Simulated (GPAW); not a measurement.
# Se K ELNES/XANES of Cu2Se (Fm-3m) from DFT, part 2 of 3

What does one-electron theory with a core hole give for the Se K edge of Cu2Se (Fm-3m)?

GPAW 26.7.0; X-ray absorption from dipole matrix elements to empty bands, plane-wave PAW LDA.

So far. Step 2 (The field without a hole): The mesh shows no gap, so the system is treated as a metal and the core electron is put at the Fermi level (neutral cell). Step 3 (Spectrum without a core hole, Se atom 1): Main maxima below 30 eV (height): 5.0 eV (1.82), 13.8 eV (0.99) and 24.8 eV (0.85). A K edge sees empty p states on the absorber.

## (5) Spectrum with XCH, Se atom 1

The holes are 7.1 Å apart. In GPAW the data set carries the hole's charge, so charge=0 means a charged cell and charge=-1 a neutral one. The excited electron is kept in the cell, where it fills the lowest empty states and screens the hole. After the field has converged, empty bands are computed with the density fixed and the dipole matrix elements are summed.

Input file xas.py:

```python
import numpy as np
from ase import Atoms
from ase.parallel import parprint, paropen
from gpaw import GPAW, PW, FermiDirac, Mixer, MixerDif, setup_paths
from gpaw.test import gen
setup_paths.insert(0, '.')
gen('Se', name='fch1s', xcname='LDA', corehole=(1, 0, 1), write_xml=True)
from gpaw.mpi import world
world.barrier()

atoms = Atoms('Se6Cu12',
    cell=[[2.901009, 5.802018, 2.901009],
     [5.802018, -2.901009, -2.901009],
     [-2.901009, 5.802018, -2.901009]],
    scaled_positions=[[0, 0, 0],
     [0.5, 0.33333333, 0.16666667],
     [0, 0.66666667, 0.33333333],
     [0, 0.33333333, 0.66666667],
     [0.5, 0.66666667, 0.83333333],
     [0.5, 0, 0.5],
     [0.375, 0, 0.875],
     [0.875, 0.33333333, 0.04166667],
     [0.375, 0.66666667, 0.20833333],
     [0.375, 0.33333333, 0.54166667],
     [0.875, 0.66666667, 0.70833333],
     [0.875, 0, 0.375],
     [0.125, 0, 0.625],
     [0.625, 0.33333333, 0.79166667],
     [0.125, 0.66666667, 0.95833333],
     [0.125, 0.33333333, 0.29166667],
     [0.625, 0.66666667, 0.45833333],
     [0.625, 0, 0.125]],
    pbc=True)
atoms.calc = calc = GPAW(legacy_gpaw=True, mode=PW(430), xc='LDA', setups={0: 'fch1s'},
    kpts={'size': (4, 4, 4), 'gamma': True}, occupations=FermiDirac(0.1),
    charge=-1, mixer=Mixer(0.1, 5, 50), maxiter=150,
    convergence={'density': 0.0001}, txt='scf.txt')
energy = atoms.get_potential_energy() + calc.get_reference_energy()
ef = calc.get_fermi_level()
out = dict(energy=energy, fermi=ef, forces=atoms.get_forces().tolist())
parprint(f'all-electron energy {energy:.4f} eV, Fermi level {ef:.4f} eV')
ev = np.array([[calc.get_eigenvalues(k, s) for k in range(len(calc.get_ibz_k_points()))] for s in range(calc.get_number_of_spins())])
out['homo'], out['lumo'], out['counts'] = ev[ev < ef].max(), ev[ev > ef].min(), sorted(set((ev < ef).sum((0, 2)).tolist()))
out['filled'] = (ev[:, 0] < ef).sum(1).tolist()

from ase.units import Ha
from gpaw.xas import dipole_matrix_elements
nb = int(calc.get_number_of_electrons() / 2) + 177
top, nb = nb, nb + 8 + nb // 12
nscf = calc.fixed_density(kpts={'size': (4, 5, 5), 'gamma': True}, nbands=nb,
    convergence={'bands': top, 'eigenstates': 1e-5}, maxiter=60, txt='nscf.txt')
cell = atoms.cell.array
ops = [cell.T @ U.T @ np.linalg.inv(cell.T) for U in nscf.wfs.kd.symmetry.op_scc]
E = np.arange(-6, 34, 0.1)
fwhm = np.interp(E, [4, 25], [2.33, 3.5])
Y, X, zero, highest = 0, 0, 1e9, 1e9
for spin in range(nscf.get_number_of_spins()):
    wfs = nscf.wfs
    A = dipole_matrix_elements(wfs.setups[0])
    eps = np.zeros((wfs.kd.nibzkpts, nb))
    d = np.zeros((3, A.shape[1], wfs.kd.nibzkpts, nb), complex)
    for kpt in wfs.kpt_u:
        if kpt.s == spin and 0 in kpt.P_ani:
            eps[kpt.k] = kpt.eps_n * Ha
            d[:, :, kpt.k] = (kpt.weight * wfs.nspins / 2) ** 0.5 * np.inner(A, kpt.P_ani[0])
    world.sum(eps)
    world.sum(d)
    T = np.einsum('amkn,bmkn->abkn', d, d.conj()).real
    T = sum(np.einsum('ai,ijkn,bj->abkn', R, T, R) for R in ops) / len(ops)
    empty = eps > ef
    zero, highest = min(zero, eps[empty].min()), min(highest, eps[:, top - 1].min())
    lines = [(eps, T, empty)] if spin == 0 else lines + [(eps, T, empty)]
for eps, T, empty in lines:
    f = np.einsum('aakn->akn', T).reshape(3, -1)
    x = eps.ravel() - zero
    w = np.interp(x, E, fwhm) / 2.35482
    g = np.exp(-0.5 * ((E[:, None] - x) / w) ** 2) / (w * (2 * np.pi) ** 0.5)
    Y = Y + (f * empty.ravel()) @ g.T
    X = X + (f * ~empty.ravel()) @ g.T
out.update(E=E.round(2).tolist(), xas=Y.tolist(), xes=X.tolist(), zero=zero, valid=highest - zero, nk=len(eps), nb=nb)
for i in range(0, len(E), 10):
    parprint(f'{E[i]:7.2f}', *(f'{v:10.3e}' for v in Y[:, i]))
import json
with paropen('out.json', 'w') as f:
    json.dump(out, f)
```

On the command line:

```
$ OMP_NUM_THREADS=1 mpirun -n 4 gpaw python xas.py
```

Numbers of over 12 decimals in the logs are rounded to 6 here.

The program printed:

```text
Input parameters:
  charge: -1
  convergence: {density: 0.0001}
  kpts: {gamma: True,
         size: (4, 4, 4)}
  maxiter: 150
  mixer: {backend: pulay,
          beta: 0.1,
          method: separate,
          nmaxold: 5,
          weight: 50}
  mode: {ecut: 430.0,
         name: pw}
  occupations: {fixmagmom: False,
                name: fermi-dirac,
                width: 0.1}
  setups: {0: fch1s}

Initialize ...

[... PAW data sets ...]

Reference energy: -922835.023861  # eV

Spin-paired calculation

[... convergence settings ...]
Symmetries present (total): 4
  [... symmetry matrices ...]

64 k-points: 4 x 4 x 4 Monkhorst-Pack grid + [1/8,1/8,1/8]
24 k-points in the irreducible part of the Brillouin zone
       k-points in crystal coordinates                weights
   0:     0.00000000    0.00000000    0.00000000          1/64
   1:     0.00000000    0.25000000   -0.25000000          4/64
   2:     0.00000000    0.25000000    0.00000000          2/64
   3:     0.00000000    0.25000000    0.50000000          2/64
   4:     0.00000000    0.50000000    0.00000000          1/64
   5:     0.00000000    0.50000000    0.25000000          4/64
   6:     0.00000000    0.50000000    0.50000000          2/64
   7:     0.25000000   -0.25000000    0.50000000          2/64
   8:     0.25000000    0.00000000    0.00000000          2/64
   9:     0.25000000    0.00000000    0.25000000          4/64
          ...
  23:     0.50000000    0.50000000    0.50000000          2/64

Wave functions: Plane wave expansion
  Cutoff energy: 430.000 eV
  Number of coefficients (min, max): 5881, 5964
  Pulay-stress correction: 0.000000 eV/Ang^3 (de/decut=0.000000)
  Using FFTW library
  Wavefunction extrapolation:
    Improved wavefunction reuse through dual PAW basis

Occupation numbers: Fermi-Dirac:
  width: 0.1000  # eV

Eigensolver
   Davidson(niter=2)

Densities:
  Coarse grid: 35*35*35 grid
  Fine grid: 70*70*70 grid
  Total Charge: 0.000000

Density mixing:
  Method: separate
  Backend: pulay
  Linear mixing parameter: 0.1
  old densities: 5
  Width of damping distribution: 1.1
  Damping of long wavelength oscillations: 50

[... Hamiltonian set-up ...]
Number of atoms: 18
Number of atomic orbitals: 132
Number of bands in calculation: 106
Number of valence electrons: 169
Bands to converge: occupied

... initialized

Initializing position-dependent things.

Density initialized from atomic densities
Creating initial wave functions:
  106 bands from LCAO basis set

                   Cu
                 Cu     Cu
              Se
            Cu     Cu     Cu
                    Se
          Cu     Cu     Cu
           Se        Se
               Cu     Cu
            Se
                 Cu
                  Se

Atomic positions and initial magnetic moments

Positions:
   0 Se     0.000000    0.000000    0.000000    ( 0.0000,  0.0000,  0.0000)
   1 Se     2.901009    2.901009    0.000000    ( 0.0000,  0.0000,  0.0000)
   2 Se     2.901009   -0.000000   -2.901009    ( 0.0000,  0.0000,  0.0000)
   3 Se    -0.000000    2.901009   -2.901009    ( 0.0000,  0.0000,  0.0000)
   4 Se     2.901009    5.802018   -2.901009    ( 0.0000,  0.0000,  0.0000)
   5 Se     0.000000    5.802018    0.000000    ( 0.0000,  0.0000,  0.0000)
   6 Cu    -1.450505    7.252523   -1.450505    ( 0.0000,  0.0000,  0.0000)
[...]
15 Cu     1.450504    1.450505   -1.450505    ( 0.0000,  0.0000,  0.0000)
  16 Cu     4.351514    4.351513   -1.450505    ( 0.0000,  0.0000,  0.0000)
  17 Cu     1.450505    4.351514    1.450505    ( 0.0000,  0.0000,  0.0000)

Unit cell:
           periodic     x           y           z      points  spacing
  1. axis:    yes    2.901009    5.802018    2.901009    35     0.1914
  2. axis:    yes    5.802018   -2.901009   -2.901009    35     0.1758
  3. axis:    yes   -2.901009    5.802018   -2.901009    35     0.1681

  Lengths:   7.105992   7.105992   7.105992
  Angles:  120.000000  70.528779  99.594068

Effective grid spacing dv^(1/3) = 0.1898

iter:   1   -98.673838
iter:   2   -91.015663   -0.86  -1.25
iter:   3   -88.411367   -1.02  -1.45
iter:   4   -88.282461   -2.10  -1.68
iter:   5   -88.145955   -2.57  -1.76
iter:   6   -88.304935   -1.72  -2.08
iter:   7   -88.061377   -2.32  -2.19
iter:   8   -88.068385   -2.94  -3.05
iter:   9   -88.063967c  -3.21  -2.93
iter:  10   -88.061107c  -4.21  -3.15
iter:  11   -88.061087c  -5.00  -3.65
iter:  12   -88.061109c  -4.90  -3.71
iter:  13   -88.061027c  -5.15  -3.87
iter:  14   -88.061052c  -6.04  -4.07c
iter:  15   -88.061033c  -5.86  -4.19c
iter:  16   -88.061013c  -6.66  -4.52c
iter:  17   -88.061014c  -7.63c -4.79c

Converged after 17 iterations.

Dipole moment: (0.000000, 0.000000, 0.000000) |e|*Ang

Energy contributions relative to reference atoms: (reference = -922835.023861)

Kinetic:         -6.406654
Potential:       -8.314927
External:        +0.000000
XC:             -74.008676
Entropy (-ST):   -0.067488
Local:           +0.702988
SIC:             +0.000000
--------------------------
Free energy:    -88.094758
Extrapolated:   -88.061014

Showing only first 2 kpts
 Kpt  Band  Eigenvalues  Occupancy
  0    82      7.02596    1.98416
  0    83      7.07680    1.97380
  0    84      7.08618    1.97126
  0    85      7.08964    1.97026

  1    82      6.61754    1.99973
  1    83      6.81783    1.99801
  1    84      7.31080    1.75777
[...]
Fermi level: 7.50899

No gap
No difference between direct/indirect transitions

Forces in eV/Ang:
  0 Se    0.00000    0.00000    0.00000
  1 Se   -0.06464    0.00000    0.06464
  2 Se   -0.01665    0.00000    0.01665
  3 Se    0.01665    0.00000   -0.01665
  4 Se    0.06464    0.00000   -0.06464
  5 Se    0.00000    0.00000   -0.00000
  6 Cu    0.28206    0.29278    0.28206
[...]
15 Cu    0.27592    0.28008   -0.23388
 16 Cu   -0.01847   -0.02284   -0.02649
 17 Cu   -0.28206   -0.29278   -0.28206
Scalar-relativistic atomic LDA calculation for Se (Selenium, Z=34)
Core hole in 1s state (1s occupation: 1.0)
600 radial gridpoints.
|------------------------------------------------|
|------------------------------------------------|
[... the atom generator's iteration count ...]

Energy contributions:
-------------------------
Kinetic:    +1992.176532
XC:           -74.936171
Potential:  -3877.301897
-------------------------
Total:      -1960.061536

state      eigenvalue         ekin         rmax
-----------------------------------------------
1s^1.0 :  -473.814066   594.491378        0.029
2s^2.0 :   -62.777713   119.273514        0.162
2p^6.0 :   -56.419235   117.661311        0.128
3s^2.0 :    -8.945456    28.579454        0.490
3p^6.0 :    -6.765340    26.386029        0.482
3d^10.0:    -2.900021    21.587394        0.429
4s^2.0 :    -1.105925     4.504829        1.414
4p^4.0 :    -0.649487     3.202895        1.619
-----------------------------------------------
(units: Bohr and Hartree)

Generating PAW setup
Kinetic energy of the core from tauc = 1992.701229521997
Cutoffs:
rc(s)=1.600
rc(p)=1.900
rc(d)=1.600
rc(vbar)=1.440
rc(comp)=1.600
rc(nct)=1.900

Kinetic energy of the core states: 1970.355293
Charge: 1.0
Core electrons: 27.0
Valence electrons: 6.0
Pseudo-core charge: 0.688517
Shape function alpha=3.906
Pseudo-electron charge 7.123653
state    eigenvalue         norm
--------------------------------
4s(2) :    -1.105925     1.147115
*s    :    -0.105925
4p(4) :    -0.649487     1.035227
*p    :     0.350513
*d    :     0.000000
--------------------------------

Diagonalizing with gridspacing h=0.050

state   all-electron     PAW
-------------------------------
4s:      -1.105925    -1.106630
4p:      -0.649487    -0.650084
*d:                   -0.134651
*f:                   -0.017877
-------------------------------
all-electron energy -922923.0849 eV, Fermi level 7.5090 eV
[...]
31.00  9.098e-08  9.124e-08  9.098e-08
  32.00  9.077e-08  9.133e-08  9.077e-08
  33.00  8.877e-08  8.909e-08  8.877e-08
```

Run time: 9.8 min. Hardware: 4 MPI ranks of Arm Neoverse V2, shared host; peak memory 0.84 GiB.

The Se K spectrum, Se atom 1, excited-electron core hole (neutral cell) (energy from the lowest empty level; intensity scaled to a mean of 1 over the first 20 eV):

```csv
E (eV),intensity
-2.0,0.01
-1.0,0.11
0.0,0.39
1.0,0.76
2.0,1.21
3.0,1.82
4.0,2.02
5.0,1.69
6.0,1.38
7.0,1.15
8.0,0.87
9.0,0.64
10.0,0.57
11.0,0.67
12.0,0.85
13.0,0.96
14.0,0.95
15.0,0.88
16.0,0.77
17.0,0.70
18.0,0.69
19.0,0.72
20.0,0.75
21.0,0.77
22.0,0.80
23.0,0.85
24.0,0.86
25.0,0.80
26.0,0.72
27.0,0.67
28.0,0.70
29.0,0.79
30.0,0.87
31.0,0.91
```

Main maxima below 30 eV (height): 3.8 eV (2.03), 13.4 eV (0.96) and 23.6 eV (0.86). 

## (6) Spectrum with HCH, Se atom 1

The holes are 7.1 Å apart. The data set carries half a charge, which charge=0 leaves uncompensated but for the background. Half a hole is Slater's transition state, a compromise that weakens the attraction. After the field has converged, empty bands are computed with the density fixed and the dipole matrix elements are summed.

Changed against the first core-hole run: core hole from full to half.

Edit xas.py of step 5 so:

```diff
@@ -6,3 +6,3 @@
 setup_paths.insert(0, '.')
-gen('Se', name='fch1s', xcname='LDA', corehole=(1, 0, 1), write_xml=True)
+gen('Se', name='hch1s', xcname='LDA', corehole=(1, 0, 0.5), write_xml=True)
 from gpaw.mpi import world
@@ -33,5 +33,5 @@
     pbc=True)
-atoms.calc = calc = GPAW(legacy_gpaw=True, mode=PW(430), xc='LDA', setups={0: 'fch1s'},
+atoms.calc = calc = GPAW(legacy_gpaw=True, mode=PW(430), xc='LDA', setups={0: 'hch1s'},
     kpts={'size': (4, 4, 4), 'gamma': True}, occupations=FermiDirac(0.1),
-    charge=-1, mixer=Mixer(0.1, 5, 50), maxiter=150,
+    charge=0, mixer=Mixer(0.1, 5, 50), maxiter=150,
     convergence={'density': 0.0001}, txt='scf.txt')
```

The program printed:

```text
Input parameters:
  convergence: {density: 0.0001}
  kpts: {gamma: True,
         size: (4, 4, 4)}
  maxiter: 150
  mixer: {backend: pulay,
          beta: 0.1,
          method: separate,
          nmaxold: 5,
          weight: 50}
  mode: {ecut: 430.0,
         name: pw}
  occupations: {fixmagmom: False,
                name: fermi-dirac,
                width: 0.1}
  setups: {0: hch1s}

Initialize ...

[...]
*p    :     0.565713
*d    :     0.000000
--------------------------------

Diagonalizing with gridspacing h=0.050

state   all-electron     PAW
-------------------------------
4s:      -0.862004    -0.862635
4p:      -0.434287    -0.434773
*d:                   -0.025418
*f:                    0.030211
-------------------------------
all-electron energy -929313.7881 eV, Fermi level 7.0322 eV
[...]
32.00  9.398e-08  9.423e-08  9.398e-08
  33.00  9.362e-08  9.393e-08  9.362e-08
[key lines of the parts left out:]
Converged after 16 iterations.
Dipole moment: (0.000000, 0.000000, 0.000000) |e|*Ang
Free energy:    -85.925067
Fermi level: 7.03224
```

The job ended after 9.7 min (4 MPI ranks; peak memory 0.84 GiB; 39 min of CPU time).

```csv
E (eV),first run,this run
-2.0,0.01,0.01
-1.0,0.11,0.07
0.0,0.39,0.27
1.0,0.76,0.56
2.0,1.21,0.83
3.0,1.82,1.27
4.0,2.02,1.82
5.0,1.69,1.93
6.0,1.38,1.67
7.0,1.15,1.43
8.0,0.87,1.18
9.0,0.64,0.87
10.0,0.57,0.65
11.0,0.67,0.61
12.0,0.85,0.74
13.0,0.96,0.91
14.0,0.95,0.97
15.0,0.88,0.94
16.0,0.77,0.85
17.0,0.70,0.75
18.0,0.69,0.70
19.0,0.72,0.70
20.0,0.75,0.72
21.0,0.77,0.74
22.0,0.80,0.76
23.0,0.85,0.80
24.0,0.86,0.84
25.0,0.80,0.83
26.0,0.72,0.76
27.0,0.67,0.68
28.0,0.70,0.65
29.0,0.79,0.70
30.0,0.87,0.79
31.0,0.91,0.86
```

Against the first run the r.m.s. difference is 18 %. A shift of +0.8 eV leaves 5 %. The highest intensity below 24 eV goes from 3.8 eV (2.03) to 4.6 eV (1.95).

## (7) Cell without a hole, the energy reference

The cell and mesh change for the next run, so it gets a reference energy of its own.

Input file scf.py:

```python
import numpy as np
from ase import Atoms
from ase.parallel import parprint, paropen
from gpaw import GPAW, PW, FermiDirac, Mixer, MixerDif, setup_paths
from gpaw.test import gen
setup_paths.insert(0, '.')
gen('Se', name='nch1s', xcname='LDA', corehole=(1, 0, 0), write_xml=True)
from gpaw.mpi import world
world.barrier()

atoms = Atoms('SeCu2',
    cell=[[0, 2.901009, 2.901009],
     [2.901009, 0, 2.901009],
     [2.901009, 2.901009, 0]],
    scaled_positions=[[0, 0, 0],
     [0.25, 0.25, 0.25],
     [0.75, 0.75, 0.75]],
    pbc=True)
atoms.calc = calc = GPAW(legacy_gpaw=True, mode=PW(430), xc='LDA', setups={0: 'nch1s'},
    kpts={'size': (7, 7, 7), 'gamma': True}, occupations=FermiDirac(0.1),
    charge=0, mixer=Mixer(0.1, 5, 50), maxiter=150,
    convergence={'density': 0.0001}, txt='scf.txt')
energy = atoms.get_potential_energy() + calc.get_reference_energy()
ef = calc.get_fermi_level()
out = dict(energy=energy, fermi=ef, forces=atoms.get_forces().tolist())
parprint(f'all-electron energy {energy:.4f} eV, Fermi level {ef:.4f} eV')
ev = np.array([[calc.get_eigenvalues(k, s) for k in range(len(calc.get_ibz_k_points()))] for s in range(calc.get_number_of_spins())])
out['homo'], out['lumo'], out['counts'] = ev[ev < ef].max(), ev[ev > ef].min(), sorted(set((ev < ef).sum((0, 2)).tolist()))
out['filled'] = (ev[:, 0] < ef).sum(1).tolist()
import json
with paropen('out.json', 'w') as f:
    json.dump(out, f)
```

On the command line:

```
$ OMP_NUM_THREADS=1 mpirun -n 4 gpaw python scf.py
```

The program printed:

```text
Input parameters:
  convergence: {density: 0.0001}
  kpts: {gamma: True,
         size: (7, 7, 7)}
  maxiter: 150
  mixer: {backend: pulay,
          beta: 0.1,
          method: separate,
          nmaxold: 5,
          weight: 50}
  mode: {ecut: 430.0,
         name: pw}
  occupations: {fixmagmom: False,
                name: fermi-dirac,
                width: 0.1}
  setups: {0: nch1s}

Initialize ...

[...]
4s(2) :    -0.642093     1.095786
*s    :     0.357907
4p(4) :    -0.244602     1.027373
*p    :     0.755398
*d    :     0.000000
--------------------------------

Diagonalizing with gridspacing h=0.050

state   all-electron     PAW
-------------------------------
4s:      -0.642093    -0.642657
4p:      -0.244602    -0.244988
*d:                    0.040490
*f:                    0.073581
-------------------------------
all-electron energy -155932.5209 eV, Fermi level 7.0714 eV
[key lines of the parts left out:]
Converged after 13 iterations.
Dipole moment: (-0.000000, -0.000000, -0.000000) |e|*Ang
Free energy:    -13.161673
Fermi level: 7.07138
```

Wall time 3.9 s (4 MPI ranks); peak memory 0.17 GiB.

(Continued in part 3 of 3.)

[Banner, clock and machine lines of the logs are left out without a mark of their own.]

[Logs are printed without paths, hosts, clocks, repeated set-up lines and the standing remarks that a program may print on its own settings, such as how far it seeks lower states.]

[Hosts, paths, dates, database ids (printed as entryN), source tags and the programs' standing remarks are cut or masked in the printed files.]

[Lists of maxima count a maximum above −3 eV only where it reaches 4 % of the highest in the window and stands out from its surroundings by 2 % of it (1.5 % where it reaches 55 %); shoulders and weaker maxima are passed over, and of the rest the first, up to two pre-edge ones and the few strongest are named.]
